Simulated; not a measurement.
# Bands by layer and vacuum level of the (111) face of fcc Cu (9-atom slab)

Aim: the bands that angle-resolved photoemission would see on the (111) face of fcc Cu (9-atom slab), and the vacuum level.

What experiments report for this system:
- Work function, clean Cu(111) surface: 4.7 eV (secondary electron cutoff in photoemission; sputtered and annealed single crystal; 300 K). “Interplay of Adsorption Geometry and Work Function Evolution at the TCNE/Cu(111) Interface”, 2023, pmc:10749461.
- Band energy, Shockley surface state onset (band bottom), energy below the Fermi level: 0.43 eV (scanning tunnelling spectroscopy; clean Cu(111) surface; Onset read from a kink in the tunnelling spectrum of clean Cu(111)). “Surface science at the PEARL beamline of the Swiss Light Source”, 2017, pmc:5182030.
- Band energy, Shockley surface state of clean Cu(111) against Fermi level: -0.4 eV (scanning tunnelling spectroscopy; bare areas of sputtered and annealed single crystal in UHV; surface state onset from STS on bare Cu areas of a surface partly covered with 2H-TPP; given to one digit). “Surface state engineering of molecule-molecule interactions”, 2011, arxiv:1107.0306.

Calculated with an electronic-structure code; DFT, PBEsol, plane-wave PAW, default files, scalar-relativistic.

**1. The starting structure**

Symmetry: Fm-3m, No. 225, cubic system. The conventional cell has a = 3.615 Å, b = 3.615 Å, c = 3.615 Å, α = 90.00°, β = 90.00°, γ = 90.00°. Nearest to Cu lie 12 Cu at 2.56 Å.

**2. The crystal that the slab is cut from**

The crystal itself, as given and without relaxation, is the reference for what the surface changes.

Contents of input.yaml:

```yaml
crystal:
  lattice:
    - [0.0, 1.8075, 1.8075]
    - [1.8075, 0.0, 1.8075]
    - [1.8075, 1.8075, 0.0]
  atoms:
    - { symbol: Cu, position: [0.0, 0.0, 0.0] }
kpoints:
  mp_grid: { grid: [12, 12, 12] }
scf:
  occupations: { method: fermi_dirac, width: 0.05 }
  n_extra_bands: 4
hamiltonian:
  xc: pbesol
  pseudopotentials: { kind: paw }
output:
  forces: true
  stress: true
```

Command:

```sh
dft run input.yaml --threads 4 --pin off --max-ram 12288MiB --backend cpu --events-out ev --progress --plain --runs-dir out
```

Numbers of over 12 decimals in the logs are rounded to 6 here.

Output:

```text
scf.n_extra_bands = 4 over 10 filled bands (N_el = 19.0): the run solves 14 bands
Engine: dft, aarch64-unknown-linux-gnu
Pseudopotentials: kind: paw
Pseudopotential: Cu, paw, valence charge 19, recommended cutoff 420 eV (normal), Cu.paw
Functional definition: PBEsol
  exchange = pbesol_x
  correlation = pbesol_c
Crystal: 1 atoms, lattice volume = 11.810 Å³
Basis set: ecut = 420 eV, 259 PW (Γ), exchange–correlation on 36×36×36 points (8 copies of the dense FFT grid, shifted against one another)
Bands: 14, of which v1, the nominal top of the filled ones, is band 10 counted from 1 (9 counted from 0)
Symmetry: 48 space group operations
Space group: Fm-3m (ITA 225), of the structure as read, at distance tolerance 2.3e-5 Å
k-points: 72 of 1728
Non-local potential: Cu, projectors of the file, l = 0: 3, l = 1: 2, l = 2: 3, l = 3: 1
PAW form: soft (Blöchl's): semilocal exchange-correlation on the pseudo side does not see the compensation charge
PAW frozen core: Cu, regenerated for the run's functional, and the local potential with it (the file was generated under x = pbe(κ = 0.804, μ = 0.219515), c = pbe(β = 0.066725))
PAW one-centre angular grid: Cu, 590 points (default); XC on 64 Gauss nodes
Initial density: superposition of atomic densities (neutral atoms: chi_scale 0, normalization atom), corrected by the library's trained network
Initial wavefunctions: pseudopotential atomic-orbital guess
Functional: x = pbesol(κ = 0.804, μ = 0.123457), c = pbesol(β = 0.046)
SCF iter   1: F=—  HF=-6588.766824 eV  |F-HF|=—  |Δ(HF+E_count)|=         —  Δρ=2.13e-2  dr2=2.83e-2  ethr=1.77e-3  ⟨swp⟩=5.7  Hψ=5098  notcnv=0
preconditioner: auto → none  [insulator: Δε(μ)=0.157 eV  Ē_g=16.897 eV  σ=0.050 eV  W_gap=0.51  n_scr=0 (ndim 8)  ℏωp=35.8 eV  f_vac=0.000  D(μ)=0.30/eV (n_scr^D=0)  ε∞_Penn≈5.5]
SCF iter   2: F=—  HF=-6588.760316 eV  |F-HF|=—  |Δ(HF+E_count)|=   6.51e-3  Δρ=9.77e-4  dr2=4.13e-5  ethr=1.49e-4  ⟨swp⟩=2.8  Hψ=2178  notcnv=0  defer=17
SCF iter   3: F=—  HF=-6588.760297 eV  |F-HF|=—  |Δ(HF+E_count)|=   1.87e-5  Δρ=9.77e-4  dr2=4.96e-5  ethr=2.17e-7  ⟨swp⟩=2.0  Hψ=1699  notcnv=0  defer=17
SCF iter   4: F=—  HF=-6588.760321 eV  |F-HF|=—  |Δ(HF+E_count)|=   2.37e-5  Δρ=7.77e-5  dr2=2.99e-7  ethr=2.17e-7  ⟨swp⟩=1.0  Hψ=991  notcnv=0  defer=17
iter 5 did not close the SCF: its close was put off for the readings that it lacked (scf_convergence_deferred on its scf_iter line)
SCF iter   5: F=-6588.760321 eV  HF=-6588.760321 eV  |F-HF|=9.28e-11  |Δ(HF+E_count)|=   1.56e-7  Δρ=3.00e-6  dr2=5.11e-10  ethr=1.58e-9  ⟨swp⟩=1.9  Hψ=1323  notcnv=0  defer=17
SCF iter   6: F=-6588.760321 eV  HF=-6588.760321 eV  |F-HF|=3.64e-12  |Δ(HF+E_count)|=  5.50e-10  Δρ=2.71e-7  dr2=3.29e-12  ethr=2.69e-12  ⟨swp⟩=1.3  Hψ=3049  notcnv=0
SCF 1 converged in 6 iterations: F = -6588.760321 eV  dr2 = 3.29e-12
  greatest PAW one-centre occupation: 1.000 electrons in one spin orbital (limit 2), on the Cu atom at site 0 (counted from 0), in its partial waves of l = 0
SCF converged after 6 iterations
Free energy (F): -6588.760321 eV
Harris-Foulkes:  -6588.760321 eV  (|F-HF|=3.64e-12)
Internal energy: -6588.757612 eV  (E = F + TS)
E sigma→0 (E₀):  -6588.758966 eV
Entropy (-TS):   -0.002709 eV (-2.709 meV/atom)
Fermi energy:    16.496618 eV
--- Per-component energies (eV) ---
  E_band       = -361.315881
  E_kinetic    = 300.023723
  E_local      = -4049.356182  (includes V_loc(G=0)·N_el)
  E_nonlocal   = 391.487875
  E_hartree    = 1780.609616
  E_xc         = -88.982991
  E_vxc        = -115.331587  (∫ρ·V_xc dr)
  E_paw        = -1626.292427  (= ΣΔE_a)
  E_vpaw       = -449.359341  (= ΣTr[D̂ρ^β])
  E_aug_tail   = 0.000269  (compensation charges beyond the density's cutoff)
  E_ewald      = -3296.453696
  E_core_change = 0.206202  (= ΣΔE_core)
  E_smearing   = -0.002709  (= −TS)
  E_closure    = -0.000000  (closes the sum)
  Σ components = -6588.760321   (vs F -6588.760321, Δ=0.00e0)
--- Forces (eV/Å), atoms counted from 1 ---
  atom   1  Cu    -0.00000000     0.00000000    -0.00000000
  max |Σ_I F_I| component: 4.93e-32 eV/Å
--- Stress (GPa, compression-positive) ---
       -6.569804       0.000000       0.000000
        0.000000      -6.569804       0.000000
        0.000000       0.000000      -6.569804
  P = ⅓ Tr σ = -6.5698 GPa (-65.698 kbar)
```

Run time: 0.61 s. Hardware: 4 threads of Arm Neoverse N1, shared host; peak memory 0.26 GiB; 1.5 s of CPU time.

This step gave:

```
free energy             : -6588.7603 eV
energy at zero smearing : -6588.7590 eV
smearing term TS        : 0.002709 eV
Fermi energy            : 16.50 eV
symmetry operations     : 48
pressure                : -6.570 GPa
```

At this lattice the functional leaves a pressure of -6.6 GPa, which narrows the bands against the functional's own equilibrium.

The run ends at a pressure of -6.57 GPa.

**3. Relaxation**

System of this step: Cu. The cell holds 9 atoms: 9 Cu. Its edges and angles: a = 2.556 Å, b = 2.556 Å, c = 29.697 Å, α = 90.0°, β = 90.0°, γ = 60.0°. It derives from Cu. How the cell was made: stoichiometric; both faces alike. Regions: L1, 1 atom (1 Cu); L2, 1 atom (1 Cu); L3, 1 atom (1 Cu); mid, 1 atom (1 Cu); rest, 5 atoms (5 Cu). Vacuum lies along c.

Levels and vacuum steps follow bond lengths, so the atoms are relaxed first. 3 atoms are held to stand for the bulk.

Contents of input.yaml:

```yaml
crystal:
  lattice:
    - [2.556191014, 0.0, 0.0]
    - [1.278095507, 2.213726355, 0.0]
    - [0.0, 0.0, 29.696969785]
  atoms:
    - { symbol: Cu, position: [0.0, 0.0, 0.78112245] }
    - { symbol: Cu, position: [0.333333333, 0.333333333, 0.710841837] }
    - { symbol: Cu, position: [0.666666667, 0.666666667, 0.640561225] }
    - { symbol: Cu, position: [0.0, 0.0, 0.570280612] }
    - { symbol: Cu, position: [0.333333333, 0.333333333, 0.5] }
    - { symbol: Cu, position: [0.666666667, 0.666666667, 0.429719388] }
    - { symbol: Cu, position: [0.0, 0.0, 0.359438775] }
    - { symbol: Cu, position: [0.333333333, 0.333333333, 0.289158163] }
    - { symbol: Cu, position: [0.666666667, 0.666666667, 0.21887755] }
kpoints:
  mp_grid: { grid: [12, 12, 1] }
scf:
  occupations: { method: fermi_dirac, width: 0.05 }
  n_extra_bands: 9
hamiltonian:
  xc: pbesol
  pseudopotentials: { kind: paw }
output:
  forces: true
  write_potential: true
  volumetric_format: []
relax:
  f_tol: 0.03
  max_steps: 45
  constraints: [{ sites: [3, 4, 5] }]
```

Output:

```text
[...]
Crystal: 9 atoms, lattice volume = 168.046 Å³
Basis set: ecut = 420 eV, 3357 PW (Γ), exchange–correlation on 36×36×400 points (8 copies of the dense FFT grid, shifted against one another)
Bands: 95, of which v1, the nominal top of the filled ones, is band 86 counted from 1 (85 counted from 0)
Symmetry: 12 space group operations
[...]
k-points: 19 of 144
[...]
SCF iter   1: F=—  HF=-59297.756438 eV  |F-HF|=—  |Δ(HF+E_count)|=         —  Δρ=1.73e-2  dr2=3.01e-1  ethr=1.77e-3  ⟨swp⟩=6.1  Hψ=6622  notcnv=0  defer=8
[...]
SCF iter   6: F=-59297.693592 eV  HF=-59297.693592 eV  |F-HF|=3.05e-7  |Δ(HF+E_count)|=   1.42e-5  Δρ=5.09e-5  dr2=6.08e-6  ethr=1.32e-8  ⟨swp⟩=11.2  Hψ=18572  notcnv=0
SCF 1 converged in 6 iterations: F = -59297.693592 eV  dr2 = 6.08e-6
[...]
relax step   1: F+E_penalty+E_count = -59297.69359173 eV  Δ(F+E_penalty+E_count) = +0.000e0 eV  max|allowed force component| = 3.060e-1 eV/Å  Δτ_max = 0.0000 Å  (6 SCF iters, dr2 threshold 2.25e-5 eV, accepted)
[...]
iter 1 solved again at ethr=9.57e-5 eV; its pass at ethr=3.10e-3 eV (dr2=1.64e-1 eV) is discarded
[...]
SCF iter   8: F=-59297.734673 eV  HF=-59297.734673 eV  |F-HF|=8.15e-8  |Δ(HF+E_count)|=   1.83e-6  Δρ=3.70e-5  dr2=1.60e-6  ethr=3.42e-9  ⟨swp⟩=12.1  Hψ=18796  notcnv=0
SCF 2 converged in 8 iterations: F = -59297.734673 eV  dr2 = 1.60e-6
relax step   2: F+E_penalty+E_count = -59297.73467318 eV  Δ(F+E_penalty+E_count) = -4.108e-2 eV  max|allowed force component| = 1.862e-1 eV/Å  Δτ_max = 0.0879 Å  (8 SCF iters, dr2 threshold 5.85e-6 eV, accepted)
SCF iter   1: F=—  HF=-59297.837733 eV  |F-HF|=—  |Δ(HF+E_count)|=         —  Δρ=1.51e-2  dr2=3.14e-1  ethr=1.37e-3  ⟨swp⟩=5.6  Hψ=4392  notcnv=0  defer=26
[...]
SCF iter  10: F=-59297.754191 eV  HF=-59297.754191 eV  |F-HF|=1.74e-7  |Δ(HF+E_count)|=   3.46e-9  Δρ=9.97e-6  dr2=1.10e-7  ethr=1.27e-9  ⟨swp⟩=11.6  Hψ=17796  notcnv=0
SCF 3 converged in 10 iterations: F = -59297.754191 eV  dr2 = 1.10e-7
relax step   3: F+E_penalty+E_count = -59297.75419125 eV  Δ(F+E_penalty+E_count) = -1.952e-2 eV  max|allowed force component| = 1.123e-2 eV/Å  Δτ_max = 0.1178 Å  (10 SCF iters, dr2 threshold 2.17e-6 eV, accepted)
[...]
SCF iter   3: F=-59297.754191 eV  HF=-59297.754191 eV  |F-HF|=5.40e-8  |Δ(HF+E_count)|=   1.06e-7  Δρ=6.13e-6  dr2=4.84e-8  ethr=5.85e-11  ⟨swp⟩=8.5  Hψ=14723  notcnv=0
SCF 4 converged in 3 iterations: F = -59297.754191 eV  dr2 = 4.84e-8
relax step   4: F+E_penalty+E_count = -59297.75419129 eV  Δ(F+E_penalty+E_count) = -4.006e-8 eV  max|allowed force component| = 1.113e-2 eV/Å  Δτ_max = 0.0000 Å  (3 SCF iters, accepted)
NSCF: frozen V_eff on 19 k-points
the band table was solved once a step of the walk had ended and its energy, with any forces and stress, was formed, with the checks that follow a solve (8529 applications of the Hamiltonian). They found nothing against the state; the energy, forces and stress were not computed again (output.eigenvalues in the input reference)
WARN: The output density's exchange-correlation potential varies sharply where the density is thin. Do not read a vacuum level from v_tot or v_xc, or from such a field of the output density. On a cell that repeats whose density bears no net charge and no dipole along the vacuum's axis use v_es (v_loc + v_h of the components); under efield.dipole_correction with no amplitude use v_es + v_field, which holds any externa [...]
SCF converged after 3 iterations
Free energy (F): -59297.754191 eV
[...]
Internal energy: -59297.734087 eV  (E = F + TS)
E sigma→0 (E₀):  -59297.744139 eV
Entropy (-TS):   -0.020105 eV (-2.234 meV/atom)
Fermi energy:    8.689126 eV
[...]
--- Forces (eV/Å), atoms counted from 1 ---
  atom   1  Cu     0.00000000     0.00000000     0.01113273
  atom   2  Cu    -0.00000000     0.00000000    -0.00048269
  atom   3  Cu     0.00000000    -0.00000000    -0.00032559
  atom   4  Cu    -0.00000000    -0.00000000    -0.23198141
  atom   5  Cu     0.00000000     0.00000000     0.00000000
  atom   6  Cu     0.00000000     0.00000000     0.23198141
  atom   7  Cu     0.00000000     0.00000000     0.00032559
  atom   8  Cu     0.00000000    -0.00000000     0.00048269
  atom   9  Cu     0.00000000    -0.00000000    -0.01113273
  max |Σ_I F_I| component: 8.67e-18 eV/Å
--- Band table (eV; the first three rows and the last of 19) ---
  k-point 0: bands = [... 82 lower, 6.9051, 7.0122, 7.0122, 7.1365, 7.1365, 7.1675, 7.1675, 8.1390, ... 5 higher]
  k-point 1: bands = [... 82 lower, 6.8781, 6.9587, 7.0165, 7.1414, 7.1735, 7.2595, 7.7676, 8.6707, ... 5 higher]
  k-point 2: bands = [... 82 lower, 6.9284, 7.0257, 7.1537, 7.1893, 7.2989, 7.8481, 8.6372, 9.6727, ... 5 higher]
  k-point 18: bands = [... 82 lower, 11.9297, 11.9297, 12.0623, 12.0705, 12.0705, 12.3478, 12.3478, 12.9715, ... 5 higher]
--- Relaxed structure (4 steps of the walk, 4 accepted, 0 SCFs on fresh bases) ---
  F+E_penalty+E_count = -59297.75419129 eV   max|allowed force component| = 1.113e-2 eV/Å
  atoms:
    - { symbol: Cu, position: [-1.0318809799043793e-17, 0.0, 0.774194] }
    - { symbol: Cu, position: [0.333333, 0.333333, 0.706515] }
    - { symbol: Cu, position: [0.666667, 0.666667, 0.638448] }
    - { symbol: Cu, position: [0.0, 0.0, 0.570280612] }
    - { symbol: Cu, position: [0.333333, 0.333333, 0.5] }
    - { symbol: Cu, position: [0.666667, 0.666667, 0.429719] }
    - { symbol: Cu, position: [3.146707147632327e-18, 0.0, 0.361552] }
    - { symbol: Cu, position: [0.333333, 0.333333, 0.293485] }
    - { symbol: Cu, position: [0.666667, 0.666667, 0.225806] }
```

It took 36 s on 4 threads; peak memory 0.75 GiB.

The steps of the relaxation:

```csv
step,energy less that of the first step (eV),largest force component (eV/Å)
1,0.0000,0.3060
2,-0.0411,0.1862
3,-0.0606,0.0112
4,-0.0606,0.0111
```

The run keeps the 12 symmetry operations that it works with, so distortions that break them were not tested.

The atoms that moved most (Å):

```csv
atom,dx,dy,dz,length
Cu1,0.000,0.000,-0.206,0.206
Cu9,0.000,0.000,0.206,0.206
Cu8,0.000,0.000,0.128,0.128
Cu2,0.000,0.000,-0.128,0.128
Cu3,0.000,0.000,-0.063,0.063
Cu7,0.000,0.000,0.063,0.063
```

This step gave:

```yaml
free_energy: -59297.7542 eV
energy_at_zero_smearing: -59297.7441 eV
smearing_term_ts: 0.02010 eV
fermi_energy: 8.689 eV
symmetry_operations: 12
work_function_upper_face: 4.918 eV
work_function_lower_face: 4.918 eV
```

The relaxation ends 6.7 meV an atom lower, with a largest force component of 0.011 eV/Å on the free atoms.

**4. Layer-resolved bands, DOS and potential**

The main run: bands along the zone's path, each state's share in the top and middle regions, the DOS and the planar potential.

Contents of input.yaml:

```yaml
crystal:
  lattice:
    - [2.556191014, 0.0, 0.0]
    - [1.278095507, 2.213726355, 0.0]
    - [0.0, 0.0, 29.696969785]
  atoms:
    - { symbol: Cu, position: [0.0, 0.0, 0.7741940783] }
    - { symbol: Cu, position: [0.3333333333, 0.3333333333, 0.7065149177] }
    - { symbol: Cu, position: [0.6666666667, 0.6666666667, 0.6384484274] }
    - { symbol: Cu, position: [0.0, 0.0, 0.570280612] }
    - { symbol: Cu, position: [0.3333333333, 0.3333333333, 0.5] }
    - { symbol: Cu, position: [0.6666666667, 0.6666666667, 0.429719388] }
    - { symbol: Cu, position: [0.0, 0.0, 0.3615515726] }
    - { symbol: Cu, position: [0.3333333333, 0.3333333333, 0.2934850823] }
    - { symbol: Cu, position: [0.6666666667, 0.6666666667, 0.2258059217] }
kpoints:
  mp_grid: { grid: [18, 18, 1] }
scf:
  occupations: { method: fermi_dirac, width: 0.05 }
  n_extra_bands: 9
hamiltonian:
  xc: pbesol
  pseudopotentials: { kind: paw }
output:
  forces: true
  write_potential: true
  volumetric_format: []
  efg: { contact_densities: true }
  dos:
    projected: true
    de: 0.05
    e_range: [-30, 12]
    method: { smearing: { sigma: 0.15, scheme: gaussian } }
  eigenstates:
    kpoints:
      - [-0.33333333, 0.33333333, 0.0]
      - [-0.36666667, 0.31666667, 0.0]
      - [-0.4, 0.3, 0.0]
      - [-0.43333333, 0.28333333, 0.0]
      - [-0.46666667, 0.26666667, 0.0]
      - [0.5, 0.25, 0.0]
      # [... 40 more points ...]
      - [-0.36666667, 0.26666667, 0.0]
      - [-0.35, 0.3, 0.0]
    e_range: [-8.0, 4.0]
    unfold:
      supercell_matrix: [[1, 0, 0], [0, 1, 0], [0, 0, 1]]
      layers:
        axis: 3
        edges: [0.091112, 0.327518, 0.398287, 0.601713, 0.672481, 0.908887]
```

Output:

```text
[...]
Crystal: 9 atoms, lattice volume = 168.046 Å³
Basis set: ecut = 420 eV, 3357 PW (Γ), exchange–correlation on 36×36×400 points (8 copies of the dense FFT grid, shifted against one another)
Bands: 95, of which v1, the nominal top of the filled ones, is band 86 counted from 1 (85 counted from 0)
Symmetry: 12 space group operations
[...]
k-points: 37 of 324
[...]
SCF iter   1: F=—  HF=-59297.798658 eV  |F-HF|=—  |Δ(HF+E_count)|=         —  Δρ=1.69e-2  dr2=3.07e-1  ethr=1.77e-3  ⟨swp⟩=6.0  Hψ=13055  notcnv=0  defer=7
[...]
SCF iter  10: F=-59297.740362 eV  HF=-59297.740362 eV  |F-HF|=1.30e-8  |Δ(HF+E_count)|=   2.24e-7  Δρ=6.25e-6  dr2=5.22e-8  ethr=5.85e-11  ⟨swp⟩=16.0  Hψ=30303  notcnv=0
SCF 1 converged in 10 iterations: F = -59297.740362 eV  dr2 = 5.22e-8
[...]
SCF converged after 10 iterations
Free energy (F): -59297.740362 eV
[...]
Internal energy: -59297.711168 eV  (E = F + TS)
E sigma→0 (E₀):  -59297.725765 eV
Entropy (-TS):   -0.029195 eV (-3.244 meV/atom)
Fermi energy:    8.732809 eV
[...]
--- Forces (eV/Å), atoms counted from 1 ---
  atom   1  Cu     0.00000000     0.00000000     0.00304246
  atom   2  Cu     0.00000000    -0.00000000     0.02716886
  atom   3  Cu    -0.00000000     0.00000000    -0.00217393
  atom   4  Cu    -0.00000000    -0.00000000    -0.24420069
  atom   5  Cu    -0.00000000     0.00000000     0.00000000
  atom   6  Cu     0.00000000     0.00000000     0.24420069
  atom   7  Cu     0.00000000    -0.00000000     0.00217393
  atom   8  Cu    -0.00000000     0.00000000    -0.02716886
  atom   9  Cu     0.00000000    -0.00000000    -0.00304246
  max |Σ_I F_I| component: 5.64e-18 eV/Å
--- PAW observables at the nuclei: V_zz in 10²¹ V/m², potentials from the cell's mean, atoms counted from 1 ---
  atom   1  Cu V_zz =    +1.794221   η = 0.0000   by run symmetry: allowed
            electrostatic potential = -3753.807013 V   contact ρ = 147258.036719 e/Å³
  atom   2  Cu V_zz =    +0.200180   η = 0.0000   by run symmetry: allowed
            electrostatic potential = -3753.571595 V   contact ρ = 147256.899636 e/Å³
  atom   3  Cu V_zz =    +0.366423   η = 0.0000   by run symmetry: allowed
            electrostatic potential = -3753.569122 V   contact ρ = 147257.271617 e/Å³
  atom   4  Cu V_zz =    -0.180452   η = 0.0000   by run symmetry: allowed
            electrostatic potential = -3753.576165 V   contact ρ = 147256.767214 e/Å³
  atom   5  Cu V_zz =    +0.193261   η = 0.0000   by run symmetry: allowed
            electrostatic potential = -3753.599726 V   contact ρ = 147256.474078 e/Å³
  atom   6  Cu V_zz =    -0.180452   η = 0.0000   by run symmetry: allowed
            electrostatic potential = -3753.576165 V   contact ρ = 147256.767214 e/Å³
  atom   7  Cu V_zz =    +0.366423   η = 0.0000   by run symmetry: allowed
            electrostatic potential = -3753.569122 V   contact ρ = 147257.271617 e/Å³
  atom   8  Cu V_zz =    +0.200180   η = 0.0000   by run symmetry: allowed
            electrostatic potential = -3753.571595 V   contact ρ = 147256.899636 e/Å³
  atom   9  Cu V_zz =    +1.794221   η = 0.0000   by run symmetry: allowed
            electrostatic potential = -3753.807013 V   contact ρ = 147258.036719 e/Å³
--- Band table (eV; the first three rows and the last of 37) ---
  k-point 0: bands = [... 82 lower, 6.9000, 7.0128, 7.0128, 7.1409, 7.1409, 7.1655, 7.1655, 8.1451, ... 5 higher]
  k-point 1: bands = [... 82 lower, 6.9261, 6.9902, 7.0148, 7.1075, 7.1428, 7.1680, 7.4943, 8.4128, ... 5 higher]
  k-point 2: bands = [... 82 lower, 6.8762, 7.0200, 7.0385, 7.1483, 7.1751, 7.4307, 8.0426, 8.9810, ... 5 higher]
  k-point 36: bands = [... 82 lower, 11.9189, 11.9189, 12.0445, 12.0612, 12.0612, 12.3513, 12.3513, 12.9841, ... 5 higher]
```

Elapsed: 45 s, on 4 threads; peak memory 1 GiB.

This step gave:

* free energy: -59297.7404 eV
* energy at zero smearing: -59297.7258 eV
* smearing term TS: 0.02919 eV
* Fermi energy: 8.733 eV
* zero of energy: Fermi level
* share of occupied states in no projected shell: 0.0145 of the occupied states in the window
* DOS at the Fermi level: 3.308 states/eV/cell
* work function, upper face: 4.882 eV
* work function, lower face: 4.882 eV

(Continued in part 2 of 2.)

[Logs are printed without paths, hosts, clocks, repeated set-up lines and the standing remarks that a program may print on its own settings, such as how far it seeks lower states.]

[Hosts, paths, dates, database ids (printed as entryN), source tags and the programs' standing remarks are cut or masked in the printed files.]

[Maps of the electrostatic potential energy from the program leave out the sawtooth potential of an applied field or a dipole correction, so their vacuum need not be flat; work functions include it.]
